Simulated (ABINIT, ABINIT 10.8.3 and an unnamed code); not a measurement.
# Do two plane-wave codes agree on SnSe2 (P-3m1)?

Wanted: a cross-check of GW on SnSe2 (P-3m1) between programs and kinds of potentials.

Main program and level: ABINIT 10.8.3 and the unnamed code; PBE and many-body steps on it, plane waves.

Most raw output is cut from this account.

## (1) The structure

It takes space group P-3m1 (No. 164, trigonal). Conventional cell: a = 3.811 Å, b = 3.811 Å, c = 6.136 Å, α = 90.00°, β = 90.00°, γ = 120.00°. Sn has 6 Se at 2.68 Å nearest. Nearest to Se lie 3 Sn at 2.68 Å. Farther neighbours and most contacts between anions are not listed.

The cell and positions come from the Crystallography Open Database and are kept as given unless a step says otherwise.

## (2) Empty states on the mesh, 3×3×2 mesh, 582 bands

This step: ABINIT 10.8.3; DFT, PBE, plane waves, norm-conserving pseudopotentials.

The sums over transitions need many empty states on a uniform mesh; this step solves for them.

run.abi reads:

```
acell 3*1.0 Angstrom
rprim 
  3.810999999987 0.000000000003 0.000000000000
  -1.905499999996 3.300422813810 0.000000000000
  0.000000000000 0.000000000000 6.136000000000
ntypat 2
znucl 50 34
natom 3
typat 1 2 2
xred 
  0.000000000000 0.000000000000 0.000000000000
  0.333333333333 0.666666666667 0.249000000000
  0.666666666667 0.333333333333 0.751000000000
pp_dirpath "pseudos"
pseudos "Sn.upf, Se.upf"
ecut 48
ngkpt 3 3 2
nshiftk 1
shiftk 0 0 0
kptopt 1
chksymbreak 0
iscf -2
irdden 1
istwfk *1
nband 582
nbdbuf 52
tolwfr 1e-09
nstep 60
prtvol 0
indata_prefix "in"
outdata_prefix "out"
tmpdata_prefix "tmp"
```

Run with:

```bash
$ OMP_NUM_THREADS=1 mpirun -n 6 abinit run.abi > log
```

On 6 MPI ranks of Arm Neoverse V1, shared host.

Numbers from this step:

* gap: 1.100 eV
* k of the valence top: 0, 0, 0
* k of the conduction bottom: 0, 0, 0
* least direct gap: 1.100 eV
* k points computed: 6
* lowest point of the top converged band, above the valence top: 186.9134 eV

On this mesh the gap is 1.100 eV.

The density comes from a self-consistent run that is not shown.

## (3) Screening, 3×3×2 mesh, 237 bands, screening to 176.9 eV

The RPA dielectric matrix is built and inverted for each q.

This step: RPA screening on PBE, plane waves, norm-conserving pseudopotentials.

Changes to run.abi since step 2:

```diff
@@ -21,10 +21,11 @@
 chksymbreak 0
-iscf -2
-irdden 1
 istwfk *1
-nband 582
-nbdbuf 52
-tolwfr 1e-09
-nstep 60
-prtvol 0
+occopt 1
+irdwfk 1
+optdriver 3
+nband 237
+ecuteps 6.5
+inclvkb 2
+awtr 1
+symchi 1
 indata_prefix "in"
```

Run with:

```bash
$ OMP_NUM_THREADS=1 mpirun -n 8 abinit run.abi > log
```

This step gave:

```yaml
eps_infinity_with_local_fields_on_this_mesh_along_the_program_s_q_direction: 19.57
the_same_without_local_fields: 22.29
plasma_frequency: 35.36 eV
plane_waves_in_the_screening_matrix: 391
```

Local fields lower ε∞ by 12 %. On a Γ-centred mesh this coarse the value itself is usually too large, while a short band sum pulls it down.

## (4) ABINIT, norm-conserving, Godby-Needs plasmon pole

The self-energy is evaluated for the states that the input lists, and the levels follow from it, in one-shot runs by the linearised quasiparticle equation.

This step: G0W0 on PBE, plane waves, norm-conserving pseudopotentials.

Changes to run.abi since step 3:

```diff
@@ -24,8 +24,15 @@
 irdwfk 1
-optdriver 3
+optdriver 4
 nband 237
+gwcalctyp 0
+ecutsigx 48
+symsigma 1
+nkptgw 1
+kptgw 
+  0.0000000000 0.0000000000 0.0000000000
+bdgw 
+  33 37
 ecuteps 6.5
-inclvkb 2
-awtr 1
-symchi 1
+irdscr 1
+ppmodel 1
 indata_prefix "in"
```

Hardware: 8 MPI ranks.

This step gave:

```
G0W0 gap on the points computed              : 1.700 eV
starting gap on the mesh                     : 1.100 eV
k of the valence top                         : 0, 0, 0
k of the conduction bottom                   : 0, 0, 0
Z at the valence top                         : 0.792
Z at the conduction bottom                   : 0.809
least direct G0W0 gap on the computed points : 1.700 eV
```

The gap on the mesh goes from 1.10 eV to 1.70 eV, a correction of +0.60 eV.

## (5) the unnamed code, norm-conserving, Godby-Needs plasmon pole

This step: unnamed code; G0W0 on PBE, plane waves, norm-conserving pseudopotentials.

Now the one-shot GW correction: screening in the RPA, then the self-energy of the levels asked for.

input.yaml reads:

```yaml
crystal:
  lattice:
    - [3.811, 0.0, 0.0]
    - [-1.9055, 3.3004228138, 0.0]
    - [0.0, 0.0, 6.136]
  atoms:
    - { symbol: Sn, position: [0.0, 0.0, 0.0] }
    - { symbol: Se, position: [0.3333333333, 0.6666666667, 0.249] }
    - { symbol: Se, position: [0.6666666667, 0.3333333333, 0.751] }
kpoints:
  mp_grid: { grid: [3, 3, 2] }
hamiltonian:
  xc: pbe
  pseudopotentials: { kind: nc, accuracy: stringent }
scf:
  occupations: { method: fixed }
gw:
  n_empty_bands: 202
  ecut_chi: 176.87
  qp_bands: [v2, c2]
  qp_kpoints: [[0.0, 0.0, 0.0]]
  screening: { model: godby_needs }
  pair_densities: pseudo
  plasmon_pole_fit_frequency: 35.3638
basis:
  ecutwfc: 1306.15
```

Run with:

```bash
$ dft run input.yaml --threads 8 --pin off --max-ram 14745MiB --backend cpu --events-out ev --progress --plain --runs-dir out
```

It took 14 s on 8 threads; peak memory 1.9 GiB; 1.7 min of CPU time.

This step gave:

```yaml
g0w0_gap_on_the_points_computed: 1.675 eV
starting_gap_on_the_mesh: 1.082 eV
z_at_the_valence_top: 0.7866
z_at_the_conduction_bottom: 0.8043
k_of_the_valence_top: 0, 0, 0
k_of_the_conduction_bottom: 0, 0, 0
gap_by_the_linearised_equation: 1.676 eV
```

Against G0W0 in ABINIT (3×3×2 mesh, 237 bands, screening to 176.9 eV, Godby-Needs plasmon pole), the gap moves by −0.025 eV.

## (6) the unnamed code, PAW, contour deformation

This step: G0W0 on PBE, plane waves, PAW.

input.yaml, the sections that differ from step 5:

```yaml
hamiltonian:
  xc: pbe
gw:
  n_empty_bands: 202
  ecut_chi: 176.87
  qp_bands: [v2, c2]
  qp_kpoints: [[0.0, 0.0, 0.0]]
  screening: { model: contour_deformation }
# crystal, kpoints, scf: as in step 5
# basis: removed
```

It took 8.1 s on 8 threads; peak memory 0.8 GiB; 50 s of CPU time.

This step gave:

```
G0W0 gap on the points computed : 1.680 eV
starting gap on the mesh        : 1.085 eV
Z at the valence top            : 0.7309
Z at the conduction bottom      : 0.7631
k of the valence top            : 0, 0, 0
k of the conduction bottom      : 0, 0, 0
gap by the linearised equation  : 1.688 eV
```

Against G0W0 in ABINIT (3×3×2 mesh, 237 bands, screening to 176.9 eV, Godby-Needs plasmon pole), the gap moves by −0.020 eV.

## (7) the unnamed code, norm-conserving, contour deformation

This step: G0W0 on PBE, plane waves, norm-conserving pseudopotentials.

Changes to input.yaml since step 6:

```diff
@@ -13,2 +13,3 @@
   xc: pbe
+  pseudopotentials: { kind: nc, accuracy: stringent }
 scf:
@@ -21 +22,4 @@
   screening: { model: contour_deformation }
+  pair_densities: pseudo
+basis:
+  ecutwfc: 1306.15
```

Wall time 18 s (8 threads); peak memory 1.9 GiB.

This step gave:

```
G0W0 gap on the points computed : 1.609 eV
starting gap on the mesh        : 1.082 eV
k of the valence top            : 0, 0, 0
k of the conduction bottom      : 0, 0, 0
gap by the linearised equation  : 1.617 eV
```

Against G0W0 in the unnamed code (3×3×2 mesh, 225 bands, screening to 176.87 eV, contour deformation), the gap moves by −0.071 eV.

## (8) Side by side

Times are wall times on the hardware named with each run, good to a factor of about two.

| run | mesh | bands | screening cutoff (eV) | DFT gap (eV) | gap on the mesh (eV) | direct (eV) | ε∞ used | time |
| --- | --- | --- | --- | --- | --- | --- | --- | --- |
| ABINIT, norm-conserving, Godby-Needs plasmon pole | 3×3×2 | 237 | 176.9 | 1.100 | 1.700 | 1.700 | 19.57 | - |
| unnamed code, norm-conserving, Godby-Needs plasmon pole | 3×3×2 | 237 | 176.87 | 1.082 | 1.675 | - | 19.58 | 14 s |
| unnamed code, PAW, contour deformation | 3×3×2 | 225 | 176.87 | 1.085 | 1.680 | - | 19.54 | 8.1 s |
| unnamed code, norm-conserving, contour deformation | 3×3×2 | 237 | 176.87 | 1.082 | 1.609 | - | 19.58 | 18 s |

## (9) What came out

```yaml
abinit_norm_conserving_godby_needs_plasmon_pole: 1.700 eV
dft_norm_conserving_godby_needs_plasmon_pole: 1.675 eV
dft_paw_contour_deformation: 1.680 eV
dft_norm_conserving_contour_deformation: 1.609 eV
known_limits: not at the basis limit; no spin-orbit coupling; coarse k mesh
```

What this shows: unnamed code, norm-conserving, Godby-Needs plasmon pole lies −0.025 eV from ABINIT, norm-conserving, Godby-Needs plasmon pole; the starts differ by −0.018 eV and the shifts by −0.007 eV. The unnamed code, PAW, contour deformation lies −0.020 eV from ABINIT, norm-conserving, Godby-Needs plasmon pole; the starts differ by −0.015 eV and the shifts by −0.005 eV. The unnamed code solves the quasiparticle equation for its root while ABINIT linearises it; linearised, the unnamed code gives 1.688 eV, −0.012 eV from ABINIT. The unnamed code, norm-conserving, contour deformation lies −0.091 eV from ABINIT, norm-conserving, Godby-Needs plasmon pole; the starts differ by −0.018 eV and the shifts by −0.073 eV. The unnamed code solves the quasiparticle equation for its root while ABINIT linearises it; linearised, the unnamed code gives 1.617 eV, −0.083 eV from ABINIT. Rows with PAW differ in potentials and in the treatment of core-valence exchange; only pairs with norm-conserving files and the same frequency model test the programs themselves. The unnamed code builds its density on the GW mesh itself and its time holds the whole chain; ABINIT read a density from a denser mesh. Bands and cutoff are finite, so the gap is not at the basis limit. The miss can reach some tenths of an eV and take either sign; the mesh is an error of its own. In the G0W0 runs levels were corrected at 1 k point alone, so a gap called «on the mesh» is the least over those, and an edge elsewhere would be missed. A denser mesh or path gives a starting gap of 0.75 eV: the GW mesh misses a band edge, so its gaps are not the fundamental one. The 3×3×2 mesh is coarse for this cell (its supercell is 11 Å along the shortest edge). The RPA ε∞ on it, from the PBE start, is 16.32 and 21.22; such meshes misread the long-range screening, most where the gap is narrow. The many-body steps are scalar-relativistic: spin-orbit coupling is not in them.

[Paths, hosts, dates, memory and timing lines, banners, echoed tables and standing remarks are left out of the program output.]

[Logs are printed without paths, hosts, clocks, repeated set-up lines and the standing remarks that a program may print on its own settings, such as how far it seeks lower states.]

[Runs of the session that timed out or met a known fault of the program may be left out.]

[Hosts, paths, dates, database ids (printed as entryN), source tags and the programs' standing remarks are cut or masked in the printed files.]

[G0W0 gaps are taken among the corrected bands and points alone; a level outside them can change the order at an edge.]

[Where the unnamed code stands beside ABINIT at settings called matched, ABINIT's density can come from a denser mesh and the files from another edition; pairs whose starting gaps differed by over 0.03 eV were left out, so agreement reads better than it is.]
